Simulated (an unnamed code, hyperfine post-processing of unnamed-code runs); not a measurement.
**FeBO3: muon sites and local fields**

Wanted: stable muon positions in FeBO3, their energies and the fields they feel. The muon is a hydrogen atom in the runs.

Main program and level: unnamed code; DFT, PBE+U, plane-wave PAW, PAW set soft_2, collinear spin, scalar-relativistic.

## 1. The structure

The structure is trigonal, space group R-3c (No. 167). The conventional cell has a = 4.626 Å, b = 4.626 Å, c = 14.493 Å, α = 90.00°, β = 90.00°, γ = 120.00°. Nearest to Fe lie 6 O at 2.03 Å. O has 1 B at 1.38 Å and 2 Fe at 2.03 Å nearest. Nearest to B lie 3 O at 1.38 Å. Farther neighbours and most contacts between anions are not listed.

The magnetic order is assumed, not searched for: a collinear antiferromagnetic pattern that fits the cell.

## 2. The host

The host is run first, to get the moments from which the muon runs start.

The input, input.yaml:

```yaml
crystal:
  lattice:
    - [-2.313, -4.00623352, 0.0]
    - [-2.313, 1.33541117, 4.831]
    - [-4.626, 2.67082235, -4.831]
  atoms:
    - { symbol: Fe, position: [0.5, 0.5, 0.5], spin: 5.0 }
    - { symbol: Fe, position: [0.0, 0.0, 0.0], spin: 5.0 }
    - { symbol: Fe, position: [0.5, 0.5, 0.0], spin: -5.0 }
    - { symbol: Fe, position: [0.0, 0.0, 0.5], spin: -5.0 }
    - { symbol: O, position: [0.7019, 0.5, 0.75] }
    - { symbol: O, position: [0.2019, 0.0, 0.25] }
    - { symbol: O, position: [0.64905, 0.85095, 0.10095] }
    - { symbol: O, position: [0.14905, 0.35095, 0.60095] }
    - { symbol: O, position: [0.14905, 0.64905, 0.89905] }
    - { symbol: O, position: [0.64905, 0.14905, 0.39905] }
    - { symbol: O, position: [0.2981, 0.5, 0.25] }
    - { symbol: O, position: [0.7981, 0.0, 0.75] }
    - { symbol: O, position: [0.35095, 0.14905, 0.89905] }
    - { symbol: O, position: [0.85095, 0.64905, 0.39905] }
    - { symbol: O, position: [0.85095, 0.35095, 0.10095] }
    - { symbol: O, position: [0.35095, 0.85095, 0.60095] }
    - { symbol: B, position: [0.5, 0.0, 0.25] }
    - { symbol: B, position: [0.0, 0.5, 0.75] }
    - { symbol: B, position: [0.5, 0.0, 0.75] }
    - { symbol: B, position: [0.0, 0.5, 0.25] }
magnetization:
  spin_polarized: true
kpoints:
  mp_grid: { grid: [3, 2, 2] }
scf:
  lower_state_search: "off"
  occupations: { method: fermi_dirac, width: 0.05 }
hamiltonian:
  xc: pbe
  hubbard: [{ species: Fe, l: d, u_eff: 4 }]
output:
  efg:
    contact_densities: true
    quadrupole_moments_barn: { O: -0.02558, B: 0.04059 }
  forces: true
```

Launch:

```bash
> dft run input.yaml --threads 4 --pin off --max-ram 8192MiB --backend cpu --events-out ev --progress --plain --runs-dir out
```

Then come: start at (-0.011, 0.244, 0.379), cell charge +1; start at (0.874, 0.567, 0.807), cell charge +1; the sites together.

Before running: what should come out for the lowest site found?

The positive muon binds to one O at 1.05 Å. With the assumed pattern its spin would precess in zero field at 106, 155 or 141 MHz for moments along x, y or z. The field hangs on the pattern, which need not be the crystal's real order. Only a few starting points were tried, so a lower site may exist. The muon is held at rest: its zero-point motion, several tenths of an eV, can reorder sites and changes contact couplings. A charged cell sits in a uniform background, and the muon's images lie only 4.6 Å apart, which can shift site energies by tenths of an eV.

- lowest site found: O 1.05, O 1.48 Å; precession 105.8, 155.5, 140.9 MHz for moments along x, y, z

Measured cost of this study's runs, whether or not they are used above (unnamed code, PBE+U, spin-polarised, k-mesh 3×2×2, cutoff 420 eV), all on 4 threads of Arm Neoverse V1, shared host:

| run | formula | atoms | charge | runs | wall time |
| --- | --- | --- | --- | --- | --- |
| SCF and fields at the nuclei | FeBO3 | 20 | 0 | 1 | 14 s |
| relaxation of atoms and fields at the nuclei | Fe4B4HO12 | 21 | +1 | 2 | 1.9 to 2.1 min each |

[Logs are printed without paths, hosts, clocks, repeated set-up lines and the standing remarks that a program may print on its own settings, such as how far it seeks lower states.]

[Hosts, paths, dates, database ids (printed as entryN), source tags and the programs' standing remarks are cut or masked in the printed files.]
